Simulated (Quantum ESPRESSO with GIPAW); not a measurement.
# Solid-state NMR of KH2N by GIPAW

Wanted: NMR shieldings for each site of KH2N.

Main program and level: Quantum ESPRESSO with GIPAW 8.0dev (patched build); DFT, PBEsol, plane-wave PAW (pslibrary 1.0.0 recipes), scalar-relativistic, GIPAW; a patched development version of the program.

### Step 1. The starting structure

The structure is monoclinic, space group P2_1/m (No. 11). The conventional cell has a = 4.586 Å, b = 3.904 Å, c = 6.223 Å, α = 90.00°, β = 95.80°, γ = 90.00°. K has 6 N at 2.76 to 3.49 Å and 8 H at 2.78 to 3.51 Å nearest. Nearest to N lie 6 H at 1.04 to 3.18 Å and 6 K at 2.76 to 3.49 Å. Nearest to H lie 1 N at 1.04 Å and 3 H at 1.59 to 2.37 Å and 3 K at 2.78 to 2.96 Å. Farther neighbours and most contacts between anions are not listed.

The cell is an entry of the Crystallography Open Database; it need not be the form that is stable at ambient conditions.

This structure had its atoms relaxed beforehand (DFT, PBEsol, plane-wave PAW (pslibrary 1.0.0 recipes), Quantum ESPRESSO with GIPAW), starting from the database entry, since shieldings follow bond lengths closely.

### Step 2. The SCF step

First the ground state. The response equations take the occupied wavefunctions as exact, so conv_thr is set much tighter than for an energy. No empty states are asked for: the response is solved without them. The mesh has a spacing of 0.23 Å⁻¹ at most. The PAW files were made with ld1.x from the pslibrary 1.0.0 recipes, with GIPAW reconstruction switched on.

scf.in reads:

```
&control
  calculation = 'scf'
  prefix = 'x'
  outdir = './tmp/'
  pseudo_dir = './'
/
&system
  ibrav = 0
  nat = 8
  ntyp = 3
  ecutwfc = 55
  ecutrho = 340
  nbnd = 16
/
&electrons
  conv_thr = 1.0d-10
  mixing_beta = 0.7
  electron_maxstep = 100
/
ATOMIC_SPECIES
  K 39.098 K.pbesol-spn-kjpaw_psl.1.0.0-gipaw.UPF
  N 14.007 N.pbesol-n-kjpaw_psl.1.0.0-gipaw.UPF
  H 1.008 H.pbesol-kjpaw_psl.1.0.0-gipaw.UPF
CELL_PARAMETERS angstrom
  4.58600000 0.00000000 0.00000000
  0.00000000 3.90400000 0.00000000
  -0.62887334 0.00000000 6.19114265
ATOMIC_POSITIONS crystal
  K 0.78065034 0.75000000 0.68694007
  K 0.21934966 0.25000000 0.31305993
  N 0.72570546 0.75000000 0.24156247
  N 0.27429454 0.25000000 0.75843753
  H 0.30208595 0.45385580 0.86538567
  H 0.69791405 0.95385580 0.13461433
  H 0.69791405 0.54614420 0.13461433
  H 0.30208595 0.04614420 0.86538567
K_POINTS automatic
  6 7 5 0 0 0
```

The run is started by

```console
$ mpirun -np 4 pw.x -nk 4 -in scf.in > scf.out
```

Output:

```text
[...]
as large as its charge; the limit is 4.5
     Functions over the limit replaced by smooth ones with the moment of the charge, as mend_augmentation asks: 2
     This moves results (see INPUT_PW). Waves and levels in the save fit builds from 8.0dev_s219 on
     using ibrav=0 with symmetry is DISCOURAGED, use correct ibrav instead

     bravais-lattice index     =            0
     lattice parameter (alat)  =       8.6663  a.u.
     unit-cell volume          =     748.0167 (a.u.)^3
     number of atoms/cell      =            8
     number of atomic types    =            3
     number of electrons       =        32.00
     number of Kohn-Sham states=           16
     kinetic-energy cutoff     =      55.0000  Ry
     charge density cutoff     =     340.0000  Ry
     scf convergence threshold =      1.0E-10
     mixing beta               =       0.7000
     number of iterations used =            8  plain     mixing
     Exchange-correlation= SLA-PW-PSX-PSC
                           (   1   4  10   8   0   0   0)
[...]
K                 9.00    39.09800     K ( 1.00)
     N                 5.00    14.00700     N ( 1.00)
     H                 1.00     1.00800     H ( 1.00)

      4 Sym. Ops., with inversion, found ( 2 have fractional translation)
[...]
number of k points=    64
[...]
Dense  grid:    79287 G-vectors     FFT dimensions: (  54,  48,  72)

     Smooth grid:    41251 G-vectors     FFT dimensions: (  45,  36,  60)

     Check: negative core charge=   -0.000004

     Initial potential from superposition of free atoms

     starting charge      31.9628, renormalised to      32.0000
     Starting wfcs are   28 randomized atomic wfcs

     Self-consistent Calculation

     iteration #  1     ecut=    55.00 Ry     beta= 0.70
     Davidson diagonalization with overlap
     ethr =  1.00E-02,  avg # of iterations =  2.0

     total energy              =    -282.38085463 Ry
     estimated scf accuracy    <       1.68937478 Ry

     iteration #  2     ecut=    55.00 Ry     beta= 0.70
     Davidson diagonalization with overlap
     ethr =  5.28E-03,  avg # of iterations =  3.8

     total energy              =    -282.64687710 Ry
     estimated scf accuracy    <       2.81373334 Ry

     iteration #  3     ecut=    55.00 Ry     beta= 0.70
     Davidson diagonalization with overlap
     ethr =  5.28E-03,  avg # of iterations =  2.5

     total energy              =    -283.16265041 Ry
     estimated scf accuracy    <       0.01477910 Ry

[...]
total energy              =    -283.17218552 Ry
[...]
iteration # 12     ecut=    55.00 Ry     beta= 0.70
     Davidson diagonalization with overlap
     ethr =  4.16E-11,  avg # of iterations =  3.2

     total energy              =    -283.17218552 Ry
     estimated scf accuracy    <          5.4E-09 Ry

     iteration # 13     ecut=    55.00 Ry     beta= 0.70
     Davidson diagonalization with overlap
     ethr =  1.70E-11,  avg # of iterations =  2.0

     End of self-consistent calculation
     [one-electron energies left out]

!    total energy              =    -283.17218552 Ry
     total all-electron energy =     -2628.351447 Ry
     estimated scf accuracy    <          9.2E-11 Ry

     The total energy is the sum of the following terms:
     one-electron contribution =     -61.22421649 Ry
     hartree contribution      =      41.97991155 Ry
     xc contribution           =     -36.48824425 Ry
     ewald contribution        =    -104.39691228 Ry
     one-center paw contrib.   =    -123.04272406 Ry

     convergence has been achieved in  13 iterations
[...]
JOB DONE.
```

It took 30 s on 4 MPI ranks of Arm Neoverse V2, shared host; peak memory 0.73 GiB.

It converged in 13 cycles to an estimated accuracy of 9e-11 Ry, on 64 irreducible k-points.

### Step 3. GIPAW: job nmr

The job finds the current that a weak uniform field induces (applied as a long wave, q_gipaw) and the field that this current makes at each nucleus. On atoms with p or d valence electrons much of the paramagnetic part arises close to the nucleus, where the PAW partial waves rebuild the true states. pawproj makes the reconstruction use the PAW data sets' own projectors.

nmr.in reads:

```
&inputgipaw
  job = 'nmr'
  prefix = 'x'
  tmp_dir = './tmp/'
  restart_mode = 'from_scratch'
  verbosity = 'low'
  q_gipaw = 0.01
  spline_ps = .true.
  conv_threshold = 1.0d-11
  use_nmr_macroscopic_shape = .false.
  pawproj(1) = .true.
  pawproj(2) = .true.
  pawproj(3) = .true.
/
```

The run is started by

```console
$ mpirun -np 4 gipaw.x -in nmr.in > nmr.out
```

Output:

```text
[banner, memory and clock lines left out]
[a note of our patched build left out]

     Parallelizing q-star over 1 images

     IMPORTANT: XC functional enforced from input :
     Exchange-correlation= PBESOL
                           (   1   4  10   8   0   0   0)
     Any further DFT definition will be discarded
     Please, verify this is what you really want

     In N.pbesol-n-kjpaw_psl.1.0.0-gipaw.UPF the largest augmentation function (projectors 1 and 4, L = 1) is 9.4 times
     as large as its charge; the limit is 4.5
     Functions over the limit replaced by smooth ones with the moment of the charge, as in the saved run: 2

     Check: negative core charge=   -0.000004
[...]
projs nearly linearly dependent: l=0  n1,n2= 1, 2  s=  0.99583929
[...]
projs nearly linearly dependent: l=0  n1,n2= 1, 2  s=  0.99970544
[...]
alpha_pv=     58.2650 eV

     spline_ps is .false., expect some extrapolation errors

     q-space interpolation up to    66.00 Rydberg

     GIPAW job: nmr
     NMR macroscopic correction: no
[...]
Computing the magnetic susceptibility     isolve=0    ethr=  0.1000E-10
     Starting from scratch
     k-point #    1 of    64      pool #  1    cpu time:       0.9
[...]
End of magnetic susceptibility calculation

     f-sum rule (1st term):
           -32.9370          0.0000         -0.0023
             0.0000        -32.9986          0.0000
            -0.0023          0.0000        -32.9633

     f-sum rule (2nd term):
            -0.4261          0.0000          0.0023
             0.0000         -0.3615          0.0000
             0.0024          0.0000         -0.3968

     f-sum rule (should be   -33.3578):
           -33.3631          0.0000         -0.0000
             0.0000        -33.3601          0.0000
             0.0000          0.0000        -33.3602

[... susceptibilities left out ...]
     Contributions to the NMR chemical shifts: -------------------------------

     Macroscopic shape contribution in ppm:                    0.00
             0.0000          0.0000          0.0000
             0.0000          0.0000          0.0000
             0.0000          0.0000          0.0000

     Core contribution in ppm:

     Atom  1  K   pos: (  0.686451  0.638465  0.927375)  core sigma:        1192.38
     Atom  2  K   pos: (  0.176420  0.212822  0.422634)  core sigma:        1192.38
     Atom  3  N   pos: (  0.692580  0.638465  0.326112)  core sigma:         235.22
     Atom  4  N   pos: (  0.170291  0.212822  1.023898)  core sigma:         235.22
     Atom  5  H   pos: (  0.183417  0.386361  1.168279)  core sigma:           0.00
     Atom  6  H   pos: (  0.679455  0.812005  0.181731)  core sigma:           0.00
     Atom  7  H   pos: (  0.679455  0.464925  0.181731)  core sigma:           0.00
     Atom  8  H   pos: (  0.183417  0.039282  1.168279)  core sigma:           0.00

     Bare contribution in ppm:

     Atom  1  K   pos: (  0.686451  0.638465  0.927375)  bare sigma:         112.23
[...]
Atom  2  K   pos: (  0.176420  0.212822  0.422634)  bare sigma:         112.23
[...]
Atom  3  N   pos: (  0.692580  0.638465  0.326112)  bare sigma:          33.74
[...]
Atom  4  N   pos: (  0.170291  0.212822  1.023898)  bare sigma:          33.74
[...]
Atom  5  H   pos: (  0.183417  0.386361  1.168279)  bare sigma:          24.60
[...]
Atom  6  H   pos: (  0.679455  0.812005  0.181731)  bare sigma:          24.60
[...]
Atom  7  H   pos: (  0.679455  0.464925  0.181731)  bare sigma:          24.60
[...]
Atom  8  H   pos: (  0.183417  0.039282  1.168279)  bare sigma:          24.60
[...]
Diamagnetic contribution in ppm:

     Atom  1  K   pos: (  0.686451  0.638465  0.927375)  dia sigma:          -3.55
[...]
Atom  2  K   pos: (  0.176420  0.212822  0.422634)  dia sigma:          -3.55
[...]
Atom  3  N   pos: (  0.692580  0.638465  0.326112)  dia sigma:           6.39
[...]
Atom  4  N   pos: (  0.170291  0.212822  1.023898)  dia sigma:           6.39
[...]
Atom  5  H   pos: (  0.183417  0.386361  1.168279)  dia sigma:           1.07
[...]
Atom  6  H   pos: (  0.679455  0.812005  0.181731)  dia sigma:           1.07
[...]
Atom  7  H   pos: (  0.679455  0.464925  0.181731)  dia sigma:           1.07
[...]
Atom  8  H   pos: (  0.183417  0.039282  1.168279)  dia sigma:           1.07
[...]
Paramagnetic contribution in ppm:

     Atom  1  K   pos: (  0.686451  0.638465  0.927375)  para sigma:        -286.71
[...]
Atom  2  K   pos: (  0.176420  0.212822  0.422634)  para sigma:        -286.71
[...]
Atom  3  N   pos: (  0.692580  0.638465  0.326112)  para sigma:         -35.82
[...]
Atom  4  N   pos: (  0.170291  0.212822  1.023898)  para sigma:         -35.82
[...]
Atom  5  H   pos: (  0.183417  0.386361  1.168279)  para sigma:           0.00
[...]
Atom  6  H   pos: (  0.679455  0.812005  0.181731)  para sigma:           0.00
[...]
Atom  7  H   pos: (  0.679455  0.464925  0.181731)  para sigma:           0.00
[...]
Atom  8  H   pos: (  0.183417  0.039282  1.168279)  para sigma:           0.00
[...]
Paramagnetic US occ-occ contribution in ppm:

     Atom  1  K   pos: (  0.686451  0.638465  0.927375)  para_oo sigma:          -0.58
[...]
Atom  2  K   pos: (  0.176420  0.212822  0.422634)  para_oo sigma:          -0.58
[...]
Atom  3  N   pos: (  0.692580  0.638465  0.326112)  para_oo sigma:           0.03
[...]
Atom  4  N   pos: (  0.170291  0.212822  1.023898)  para_oo sigma:           0.03
[...]
Atom  5  H   pos: (  0.183417  0.386361  1.168279)  para_oo sigma:           0.00
[...]
Atom  6  H   pos: (  0.679455  0.812005  0.181731)  para_oo sigma:           0.00
[...]
Atom  7  H   pos: (  0.679455  0.464925  0.181731)  para_oo sigma:           0.00
[...]
Atom  8  H   pos: (  0.183417  0.039282  1.168279)  para_oo sigma:           0.00
[...]
Paramagnetic US L_R Q_R contribution in ppm:

     Atom  1  K   pos: (  0.686451  0.638465  0.927375)  para_lq sigma:         106.58
[...]
Atom  2  K   pos: (  0.176420  0.212822  0.422634)  para_lq sigma:         106.58
[...]
Atom  3  N   pos: (  0.692580  0.638465  0.326112)  para_lq sigma:         -54.52
[...]
Atom  4  N   pos: (  0.170291  0.212822  1.023898)  para_lq sigma:         -54.52
[...]
Atom  5  H   pos: (  0.183417  0.386361  1.168279)  para_lq sigma:           0.00
[...]
Atom  6  H   pos: (  0.679455  0.812005  0.181731)  para_lq sigma:           0.00
[...]
Atom  7  H   pos: (  0.679455  0.464925  0.181731)  para_lq sigma:           0.00
[...]
Atom  8  H   pos: (  0.183417  0.039282  1.168279)  para_lq sigma:           0.00
[...]
Total NMR chemical shifts in ppm: ---------------------------------------
     (adopting the Simpson convention for anisotropy and asymmetry)-----------

     Atom  1  K   pos: (  0.686451  0.638465  0.927375)  Total sigma:        1120.35
          1111.8993         -0.0000          0.3948
            -0.0000       1110.1279          0.0000
             0.6497         -0.0000       1139.0291

     K       1    anisotropy:     28.03    eta:    0.0943
[...]
Atom  2  K   pos: (  0.176420  0.212822  0.422634)  Total sigma:        1120.35
[... its tensor is left out ...]
     Atom  3  N   pos: (  0.692580  0.638465  0.326112)  Total sigma:         185.05
           196.1149          0.0000          6.1558
            -0.0000        176.4622          0.0000
             4.2851          0.0000        182.5654

     N       3    anisotropy:     19.27    eta:    0.3367
[...]
Atom  4  N   pos: (  0.170291  0.212822  1.023898)  Total sigma:         185.05
[... its tensor is left out ...]
     Atom  5  H   pos: (  0.183417  0.386361  1.168279)  Total sigma:          25.67
            21.6014          1.0003          0.9216
             0.4520         29.2915          2.1811
             1.0116          5.2049         26.1253

     H       5    anisotropy:      9.27    eta:    0.3816
[...]
Atom  6  H   pos: (  0.679455  0.812005  0.181731)  Total sigma:          25.67
[... its tensor is left out ...]
     Atom  7  H   pos: (  0.679455  0.464925  0.181731)  Total sigma:          25.67
[... its tensor is left out ...]
     Atom  8  H   pos: (  0.183417  0.039282  1.168279)  Total sigma:          25.67
[... its tensor is left out ...]
```

Elapsed: 7.7 min, on 4 MPI ranks; peak memory 0.44 GiB; 31 min of CPU time.

The f-sum rule is met to 0.0053 of 33.4 (0.02 %). Converged shieldings require that this miss be small, but a small miss does not prove them. This build smooths some augmentation functions of the files as it reads them, which, it says, moves results; by how much was not measured here.

From the symmetric part of each tensor, with principal values σ11 ≤ σ22 ≤ σ33: σ_iso is their mean, the span is σ33 − σ11 and the skew 3(σ_iso − σ22)/span. (gipaw.x prints an anisotropy in another convention.)

```tsv
site	atom no.	atoms in cell	σ_iso (ppm)	span (ppm)	skew
K	1	2	1120.4	28.9	0.88
N	3	2	185.0	21.4	0.60
H	5	4	25.67	10.45	0.55
```

The macroscopic shape term is switched off. For a spherical sample the valence susceptibility of this run would add about 8 ppm to every site, a rough estimate, since the susceptibility converges slowly and lacks part of the PAW terms. Differences within the crystal don't depend on it, but shieldings of different compounds can't be compared to better than a few ppm without it.

In this run the largest span is that of K (site symmetry m), with principal values 1110.1, 1111.9 and 1139.0 ppm. On H the most shielded direction lies 7° off its short bond to N.

39K also has a quadrupolar coupling here. It is not given: on PAW files the efg job of this gipaw.x leaves out the augmentation charge of neighbouring atoms and can miss by tens of per cent.

(Continued in part 2 of 2.)

[Banner, clock, file and message-heading lines were taken out of the pw.x and gipaw.x logs.]

[Logs are printed without paths, hosts, clocks, repeated set-up lines and the standing remarks that a program may print on its own settings, such as how far it seeks lower states.]

[Hosts, paths, dates, database ids (printed as entryN), source tags and the programs' standing remarks are cut or masked in the printed files.]

[Where no reference line passes its bar on scatter, no shift is given, so a measured shift of this compound may stand uncompared.]
